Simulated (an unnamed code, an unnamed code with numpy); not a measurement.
# Electron–phonon renormalisation of the gap of BN, part 2 of 4

Wanted: the zero-point renormalisation and temperature dependence of the gap of BN.

unnamed code; DFT LDA, scalar-relativistic, plane waves, PAW.

So far, gap on the ground-state mesh (eV): step 2 (run at the given cell) 4.35; step 3 (smearing width 0.01 eV, other band count) 4.35.

**5. Reference at rest, 2 atoms**

The undisplaced cell with the same mesh and settings, so that errors cancel in the differences.

input.yaml

```yaml
crystal:
  lattice:
    - [0.0, 1.813001, 1.813001]
    - [1.813001, 0.0, 1.813001]
    - [1.813001, 1.813001, 0.0]
  atoms:
    - { symbol: B, position: [0.0, 0.0, 0.0] }
    - { symbol: "N", position: [0.25, 0.25, 0.25] }
kpoints:
  mp_grid: { grid: [12, 12, 12] }
hamiltonian:
  xc: lda
scf:
  occupations: { method: gaussian, width: 0.01 }
  n_extra_bands: 8
output:
  eigenvalues: true
  eigenstates:
    kpoints: [[0.0, 0.0, 0.0], [0.0, 0.5, 0.5], [0.5, 0.0, 0.5], [0.5, 0.5, 0.0]]
checkpoint:
  read: start.run
  write: ck
  compress: false
  write_wavefunctions: false
  write_every: 100000
```

Command:

```sh
$ dft run input.yaml --threads 8 --pin off --max-ram 16384MiB --backend cpu --events-out ev --progress --plain --runs-dir out
```

Numbers of over 12 decimals in the logs are rounded to 6 here.

The program printed:

```text
[...]
Crystal: 2 atoms, lattice volume = 11.919 Å³
Basis set: ecut = 420 eV, 259 PW (Γ)
Bands: 12, of which v1, the nominal top of the filled ones, is band 4 counted from 1 (3 counted from 0)
Symmetry: 24 space group operations
[...]
k-points: 72 of 1728 (time reversal used)
[...]
SCF iter   6: F=-526.448327 eV  HF=-526.448327 eV  |F-HF|=0.00e0  |Δ(HF+E_count)|=  1.14e-13  Δρ=1.95e-10  dr2=2.29e-18  ethr=1.00e-12  ⟨swp⟩=1.0  Hψ=2016  notcnv=0
SCF 1 converged in 6 iterations: F = -526.448327 eV  dr2 = 2.29e-18
[...]
SCF converged after 6 iterations
Free energy (F): -526.448327 eV
[...]
Internal energy: -526.448327 eV  (E = F + TS)
E sigma→0 (E₀):  -526.448327 eV
Fermi energy:    12.951701 eV
[...]
--- Band table (eV; the first three rows and the last of 72) ---
  k-point 0: bands = [-9.1944, 10.7768, 10.7768, 10.7768, 19.4307, 19.4307, 19.4307, 21.0414, ... 4 higher]
  k-point 1: bands = [-9.0259, 9.8790, 10.5974, 10.5974, 19.6448, 19.7015, 19.7015, 21.5853, ... 4 higher]
  k-point 2: bands = [-8.5264, 7.8054, 10.1605, 10.1605, 19.9818, 20.3306, 20.3306, 22.8592, ... 4 higher]
  k-point 71: bands = [-3.2660, 3.3115, 3.8224, 4.2821, 20.1797, 23.8846, 24.9800, 25.2939, ... 4 higher]
```

Run time: 0.65 s. Hardware: 8 threads of Intel Xeon at 2.70GHz, shared host; peak memory 0.3 GiB.

Numbers from this step:

* CBM k: 0, -0.5, -0.5

From the run's Fermi level; bands 1 to 4 are filled. Levels at the listed points:

```
 k1   k2   k3  band 2 (eV)  band 3 (eV)  band 4 (eV)  band 5 (eV)  band 6 (eV)  band 7 (eV)
  0    0    0       -2.175       -2.175       -2.175        6.479        6.479        6.479
  0  0.5  0.5          -11       -7.054       -7.054        2.175        6.943        15.38
0.5    0  0.5          -11       -7.054       -7.054        2.175        6.943        15.38
0.5  0.5    0          -11       -7.054       -7.054        2.175        6.943        15.38
```

At this level the gap is 4.35 eV on the k-mesh of the self-consistent run, which can miss the band edges.

**6. Frozen phonon, amplitude 0.12864 amu½ Å**

The atoms are displaced along one zone-centre mode by its zero-point amplitude, in both senses: the odd part gives the linear coupling, the even part the shift of the gap.

input.yaml, the sections that differ from step 5:

```yaml
crystal:
  lattice:
    - [0.0, 1.813001, 1.813001]
    - [1.813001, 0.0, 1.813001]
    - [1.813001, 1.813001, 0.0]
  atoms:
    - { symbol: B, position: [0.0103709851, 0.0048871285, -0.0048871285] }
    - { symbol: "N", position: [0.2419963423, 0.2462280524, 0.2537719476] }
scf:
  occupations: { method: gaussian, width: 0.01 }
  n_extra_bands: 8
  convergence: { dr2_threshold: 1.0e-10 }
# kpoints, hamiltonian, output: as in step 5
# checkpoint: removed
```

The program printed:

```text
[...]
Crystal: 2 atoms, lattice volume = 11.919 Å³
Basis set: ecut = 420 eV, 259 PW (Γ)
Bands: 12, of which v1, the nominal top of the filled ones, is band 4 counted from 1 (3 counted from 0)
Symmetry: 1 space group operations
[...]
k-points: 868 of 1728 (time reversal used)
[...]
SCF iter   1: F=—  HF=-526.418260 eV  |F-HF|=—  |Δ(HF+E_count)|=         —  Δρ=7.25e-3  dr2=4.54e-3  ethr=1.77e-3  ⟨swp⟩=5.1  Hψ=54551  notcnv=0
[...]
SCF iter   6: F=-526.416814 eV  HF=-526.416814 eV  |F-HF|=2.61e-11  |Δ(HF+E_count)|=  1.13e-10  Δρ=7.58e-7  dr2=3.67e-11  ethr=1.25e-12  ⟨swp⟩=5.2  Hψ=35372  notcnv=0
SCF 1 converged in 6 iterations: F = -526.416814 eV  dr2 = 3.67e-11
[...]
SCF converged after 6 iterations
Free energy (F): -526.416814 eV
[...]
Internal energy: -526.416814 eV  (E = F + TS)
E sigma→0 (E₀):  -526.416814 eV
Fermi energy:    13.152235 eV
[...]
--- Band table (eV; the first three rows and the last of 868) ---
  k-point 0: bands = [-9.1964, 10.2861, 10.7957, 11.2130, 19.0895, 19.3925, 19.8552, 21.0539, ... 4 higher]
  k-point 1: bands = [-9.0283, 9.6233, 10.4172, 11.0188, 19.3287, 19.5782, 20.1360, 21.6416, ... 4 higher]
  k-point 2: bands = [-8.5302, 7.6644, 9.9054, 10.5670, 19.7886, 20.0166, 20.8230, 22.9451, ... 4 higher]
  k-point 867: bands = [-4.9782, 0.0562, 8.6683, 9.1735, 20.7155, 21.0360, 21.9865, 25.8982, ... 4 higher]
```

Wall time 2.6 s (8 threads); peak memory 0.49 GiB; 17 s of CPU time.

This step gave:

- free energy: -526.4168 eV
- energy per atom: -263.2084 eV
- gap on the ground-state mesh: 3.879 eV
- direct gap on the ground-state mesh: 7.877 eV

From the run's Fermi level; bands 1 to 4 are filled. Levels at the listed points:

```
 k1   k2   k3  band 2 (eV)  band 3 (eV)  band 4 (eV)  band 5 (eV)  band 6 (eV)  band 7 (eV)
  0    0    0       -2.866       -2.357       -1.939        5.937         6.24        6.703
  0  0.5  0.5       -11.21       -7.247       -7.224        1.939        6.664         15.2
0.5    0  0.5       -11.21       -7.314       -7.165        1.944        6.673         15.1
0.5  0.5    0        -11.2       -7.475       -7.055        1.974        6.739         14.8
```

**7. Frozen phonon, amplitude -0.12864 amu½ Å**

input.yaml, the sections that differ from step 6:

```yaml
crystal:
  lattice:
    - [0.0, 1.813001, 1.813001]
    - [1.813001, 0.0, 1.813001]
    - [1.813001, 1.813001, 0.0]
  atoms:
    - { symbol: B, position: [-0.0103709851, -0.0048871285, 0.0048871285] }
    - { symbol: "N", position: [0.2580036577, 0.2537719476, 0.2462280524] }
# kpoints, hamiltonian, scf, output: as in step 6
```

The program printed:

```text
[...]
Crystal: 2 atoms, lattice volume = 11.919 Å³
Basis set: ecut = 420 eV, 259 PW (Γ)
Bands: 12, of which v1, the nominal top of the filled ones, is band 4 counted from 1 (3 counted from 0)
Symmetry: 1 space group operations
[...]
k-points: 868 of 1728 (time reversal used)
[...]
Fermi energy:    13.152235 eV
[...]
--- Band table (eV; the first three rows and the last of 868) ---
  k-point 0: bands = [-9.1964, 10.2861, 10.7957, 11.2130, 19.0895, 19.3925, 19.8552, 21.0539, ... 4 higher]
  k-point 1: bands = [-9.0276, 9.9351, 10.1774, 10.9154, 19.2764, 19.7068, 20.1438, 21.5553, ... 4 higher]
  k-point 2: bands = [-8.5272, 7.8924, 9.7207, 10.4650, 19.6666, 20.2335, 20.8145, 22.7859, ... 4 higher]
  k-point 867: bands = [-4.9446, 0.2472, 8.4924, 9.0540, 20.5268, 21.0027, 21.7171, 25.4511, ... 4 higher]
[key lines of the parts left out:]
SCF converged after 6 iterations
Free energy (F): -526.416814 eV
```

It took 2.6 s on 8 threads; peak memory 0.49 GiB.

**8. Shifts by mode**

The pairs of runs are combined mode by mode.

This step: DFT LDA, scalar-relativistic, plane waves, PAW (unnamed code with numpy post-processing).

This step gave:

| Quantity | Value |
| --- | --- |
| zero-point shift from zone-centre modes | -30 meV |

D: r.m.s. linear shift or splitting per unit displacement, normalised to the mass of the cell; one member of each degenerate set. Frozen modes, by row:

```
mode  symmetry  frequency (cm⁻¹)  degeneracy  |D| at the valence edge (eV/Å)  |D| at the conduction edge (eV/Å)  gap shift at the zero-point amplitude, one mode (meV)  frequency from the energy (cm⁻¹)
   4        T2              1019           3                           14.65                                  0                                                 -10.01                              1018
```

Zone-centre optical modes alone, quadratic order. Table of gap shift by temperature:

```
temperature (K)  gap shift (meV)
              0              -30
            100              -30
            200            -30.1
            300            -30.5
            400            -31.6
            600            -35.7
            800            -41.5
```

**9. Phonons**

This step: DFT LDA, scalar-relativistic, plane waves, PAW (unnamed code).

input.yaml

```yaml
crystal:
  lattice:
    - [0.0, 1.813001, 1.813001]
    - [1.813001, 0.0, 1.813001]
    - [1.813001, 1.813001, 0.0]
  atoms:
    - { symbol: B, position: [0.0, 0.0, 0.0] }
    - { symbol: "N", position: [0.25, 0.25, 0.25] }
kpoints:
  mp_grid: { grid: [12, 12, 12] }
hamiltonian:
  xc: lda
scf:
  occupations: { method: fixed }
output:
  eigenvalues: true
phonons:
  method: dfpt
  qmesh: [3, 3, 3]
  temperatures: { t_max: 1000, t_step: 50 }
  qpath:
    path:
      - [[0.0, 0.0, 0.0], [-0.5, -0.5, 0.0], [-0.375, -0.375, 0.25]]
      - [[-0.375, 0.0, 0.375], [0.0, 0.0, 0.0], [0.0, 0.0, 0.5], [-0.5, -0.25, 0.25], [-0.5, -0.5, 0.0]]
    npoints: 10
```

The program printed:

```text
Warning: phonons: the dynamical matrix that this run interpolates holds no multipole term above the dipole-dipole one, and a site of this crystal is no centre of inversion, so its interpolated transverse optical and acoustic branches and sound speeds can stay off near Gamma, and the density of states and the thermodynamics with them. What a run solves at a wave vector of phonons.qpoints, Gamma apart, where the deck admits one, is free of this, and under fd what a larger phonons.supercell samples
[...]
Crystal: 2 atoms, lattice volume = 11.919 Å³
Basis set: ecut = 420 eV, 259 PW (Γ), exchange–correlation on 36×36×36 points (8 copies of the dense FFT grid, shifted against one another)
Bands: 8, of which v1, the nominal top of the filled ones, is band 4 counted from 1 (3 counted from 0)
Symmetry: 24 space group operations
k-points: 72 of 1728 (time reversal used)
[...]
SCF iter   1: F=—  HF=-526.449734 eV  |F-HF|=—  |Δ(HF+E_count)|=         —  Δρ=7.21e-3  dr2=4.50e-3  ethr=1.77e-3  ⟨swp⟩=3.8  Hψ=3278  notcnv=0  defer=110
[...]
SCF iter   8: F=-526.448328 eV  HF=-526.448328 eV  |F-HF|=4.55e-13  |Δ(HF+E_count)|=  6.59e-12  Δρ=1.18e-7  dr2=4.95e-13  ethr=1.00e-12  ⟨swp⟩=5.4  Hψ=2287  notcnv=0
SCF 1 converged in 8 iterations: F = -526.448328 eV  dr2 = 4.95e-13
[...]
k-points: 280 of 1728 (irreducible under 4 space group operations, time reversal used)
[...]
SCF iter   1: F=—  HF=-526.448328 eV  |F-HF|=—  |Δ(HF+E_count)|=         —  Δρ=1.20e-7  dr2=4.56e-13  ethr=5.27e-9  ⟨swp⟩=3.0  Hψ=19111  notcnv=0  defer=449
eigensolver tolerance schedule: the retry pair's looser diagonalisation over-reported the residual by 925320.72 of it (diagonalisation noise at an unbounded share of the residual, at the tolerance the schedule requests for it); recorded, not acted on — ethr = c·dr2/N_el stays at c = 1.0e-1
[...]
SCF iter   2: F=-526.448328 eV  HF=-526.448328 eV  |F-HF|=1.14e-13  |Δ(HF+E_count)|=  5.56e-11  Δρ=5.35e-8  dr2=1.04e-13  ethr=1.00e-12  ⟨swp⟩=5.4  Hψ=9978  notcnv=0
SCF 2 converged in 2 iterations: F = -526.448328 eV  dr2 = 1.04e-13
[...]
SCF converged after 8 iterations
Free energy (F): -526.448328 eV
[...]
Internal energy: -526.448328 eV  (E = F + TS)
E sigma→0 (E₀):  -526.448328 eV
Fermi energy:    10.776829 eV
[...]
--- Band table (eV; the first three rows and the last of 72) ---
[...]
--- Phonons (Γ-DFPT): 2 representative perturbations + reference (Σ response iterations 6) ---
  ASR residual: 7.030e-5 → 0.000e0 eV/Å²; symmetrization residual: 5.911e-7 eV/Å²
  ASR residual per site (eV/Å²): 1.73e-5 7.03e-5
  Γ frequencies (cm⁻¹): 0.00 0.00 0.00 1018.62 1018.62 1018.62
  Unit cell's response to a homogeneous field, on a k mesh of 12×12×12: 1 representative field direction (Σ response iterations 6)
  ε∞ (high-frequency dielectric tensor):
        4.601622     0.000000    -0.000000
       -0.000000     4.601622    -0.000000
        0.000000     0.000000     4.601622
  ε⁰ (static dielectric tensor): not given — the deck does not say what the cell's rigid motions are, and on a molecule in a box or a wire the rigid rotations would enter the sum over the modes at Γ. For a crystal or a slab, whose only rigid motions are the translations, set phonons.rigid_motions: translations.
  Born effective charges Z* (e; rows j = field, columns β = displacement):
    site 0:
         1.89610   -0.00000    0.00000
         0.00000    1.89610   -0.00000
         0.00000   -0.00000    1.89610
    site 1:
        -1.89610    0.00000   -0.00000
        -0.00000   -1.89610    0.00000
        -0.00000    0.00000   -1.89610
  Z* charge neutrality: 5.807e-7 e pre-enforcement
[...]
optical modes at Γ without the LO–TO term, one row a degenerate level:
      ω (cm⁻¹)  modes    IR ((D/Å)²/amu)
       1018.62      3            40.7835
  optical modes at Γ + LO–TO along q̂ = [1.0000, 0.0000, 0.0000]:
      ω (cm⁻¹)  modes    IR ((D/Å)²/amu)
       1018.62      2            27.1890
       1251.51      1            13.5945
  optical modes at Γ + LO–TO along q̂ = [0.0000, 1.0000, 0.0000]:
      ω (cm⁻¹)  modes    IR ((D/Å)²/amu)
       1018.62      2            27.1890
       1251.51      1            13.5945
  optical modes at Γ + LO–TO along q̂ = [0.0000, 0.0000, 1.0000]:
      ω (cm⁻¹)  modes    IR ((D/Å)²/amu)
       1018.62      2            27.1890
       1251.51      1            13.5945
--- Phonons (arbitrary-q DFPT): 4 irreducible q on the 3×3×3 mesh ---
  q = [0.0000, 0.0000, 0.0000] (star 1, of the zone-centre solve; hermiticity 5.08e-8, symmetrization 1.83e-15): -0.00 0.00 0.00 1018.62 1018.62 1018.62
  q = [0.0000, 0.0000, 0.3333] (star 8, 2 solved perturbations on 936 of 1728 k-point pairs; hermiticity 1.83e-8, symmetrization 6.46e-15): 422.48 422.48 766.95 970.71 970.71 1186.62
  q = [0.0000, 0.3333, 0.3333] (star 6, 4 solved perturbations in 1608 linear systems a pass and spin channel, the states on 510 of 1728 k-point pairs; hermiticity 1.96e-8, symmetrization 3.33e-12): 576.43 576.43 798.80 931.20 931.20 1200.93
[...]
sum rule: each row above includes the acoustic sum rule's correction from the zone centre's row sums; it moved no ω² by more than (1.17 cm⁻¹)²
  mesh force constants: q→R imaginary residual 1.49e-16; ASR residual 7.030e-5 → 0.000e0 eV/Å²; symmetrization residual 1.776e-14 eV/Å²
  interpolated dispersion: 63 rows × 6 modes
  density of states and harmonic sums: on the 30×30×30 q-mesh, interpolated from the force constants of a 3×3×3 supercell (with the dipole–dipole term)
  largest difference from the sums on the solved wave vectors: F 1.04e-2 eV, S 2.02e-5 and C_V 9.34e-6 eV/K
  zero-point energy: 0.308635 eV/cell   skipped modes (ω ≤ 0): 3   left out of the sums: 1.85e-5 of the cell's modes: C_V's classical limit lies that fraction below 3 k_B per atom; for a crystal, a wire or a layer, F and S can be off by more, and a phonons.interpolated_qmesh denser along its periods is the remedy for the sampling
```

Run time: 17 s. Hardware: 8 threads; peak memory 0.58 GiB.

Numbers from this step:

* free energy: -526.4483 eV
* energy per atom: -263.2242 eV
* ε static absent: rigid_motions_undeclared
* lowest on path: 0 cm⁻¹
* zero point energy: 0.3086 eV/cell
* unstable on mesh: no
* share imaginary: 0
* highest frequency: 1251 cm⁻¹
* mean frequency: 829.8 cm⁻¹
* Debye temperature moment2: 1598 K, from the second moment of the spectrum
* log mean frequency: 790.7 cm⁻¹
* gap on the ground-state mesh: 4.350 eV
* direct gap on the ground-state mesh: 8.654 eV

LO-TO term included. The phonon branches at the labelled points (cm⁻¹):

```
    point  branch 1  branch 2  branch 3  branch 4  branch 5  branch 6
        Γ         0         0         0      1019      1019      1252
  halfway       456       456       630       971       971      1228
        X       723       723       849       849      1004      1119
  halfway       710       762       852       855       993      1097
        U       670       848       858       876       943      1058
jump to K       670       848       858       876       943      1058
  halfway       395       508       664       977       998      1183
        Γ         0         0         0      1019      1019      1252
  halfway       339       339       612       990       990      1218
        L       500       500       936       945       945      1119
  halfway       590       684       912       917       981      1051
        W       763       769       863       951       962       974
  halfway       742       749       854       871       986      1073
        X       723       723       849       849      1004      1119
```

The phonon branches as a text plot (rows in cm⁻¹):

```
   1225 |********                *************
   1173 |        ***            *             **
   1121 |           ****       *                ****           **
   1069 |               *******                     ***      **
   1017 |****        ***    ****************           **   * ***
    965 |    ****   *   ***    **           ******************
    913 |        ***       ****                 *********  **
    860 |           *********                  *        *********
    808 |        *      *  * **               *          *
    756 |       *      *    *  *                       ********
    704 |           ******   **              *        *        **
    652 |      *  **      **    *                    *  *
    600 |        *          *  *            *       * **
    548 |       *            **  *                 ***
    495 |    **                 *          *   *****
    443 |      *               *  **          *
    391 |   ***                 **        *  *
    339 |                        *          *
    287 |  **                     ***    * *
    235 |                         ***     *
    183 |  *                        **
    130 | *                          *  **
     78 | *                          *  *
     26 |*                            **
         Γ           X  U|K            Γ         L        W     X
```

The phonon density of states has structure finer than the step of the table below, so its rows give means over 50 cm⁻¹, whole bins alone (the curve runs from 5 to 1255 cm⁻¹). Peaks (cm⁻¹: height): 875.0: 0.0146, 915.0: 0.0168, 975.0: 0.0273, 1045.0: 0.00597.

Tetrahedra on 30 30 30, mean over bins of 10 cm⁻¹. The phonon density of states by wavenumber; means over each step:

```
wavenumber (cm⁻¹)  phonon density of states (1/cm⁻¹/cell)
               50                                  2.1e-5
              100                                  1.0e-4
              150                                  2.3e-4
              200                                  4.2e-4
              250                                  6.8e-4
              300                                 0.00104
              350                                 0.00151
              400                                 0.00216
              450                                 0.00313
              500                                 0.00502
              550                                 0.00584
              600                                 0.00604
              650                                 0.00613
              700                                 0.00601
              750                                 0.00472
              800                                 0.00452
              850                                 0.00786
              900                                  0.0136
              950                                  0.0184
             1000                                  0.0132
             1050                                 0.00475
             1100                                 0.00527
             1150                                 0.00425
             1200                                 0.00361
```

(Part 2 of 4 ends here.)

[Launcher and loader lines and one remark on files are left out of these logs.]

[Logs are printed without paths, hosts, clocks, repeated set-up lines and the standing remarks that a program may print on its own settings, such as how far it seeks lower states.]

[Hosts, paths, dates, database ids (printed as entryN), source tags and the programs' standing remarks are cut or masked in the printed files.]
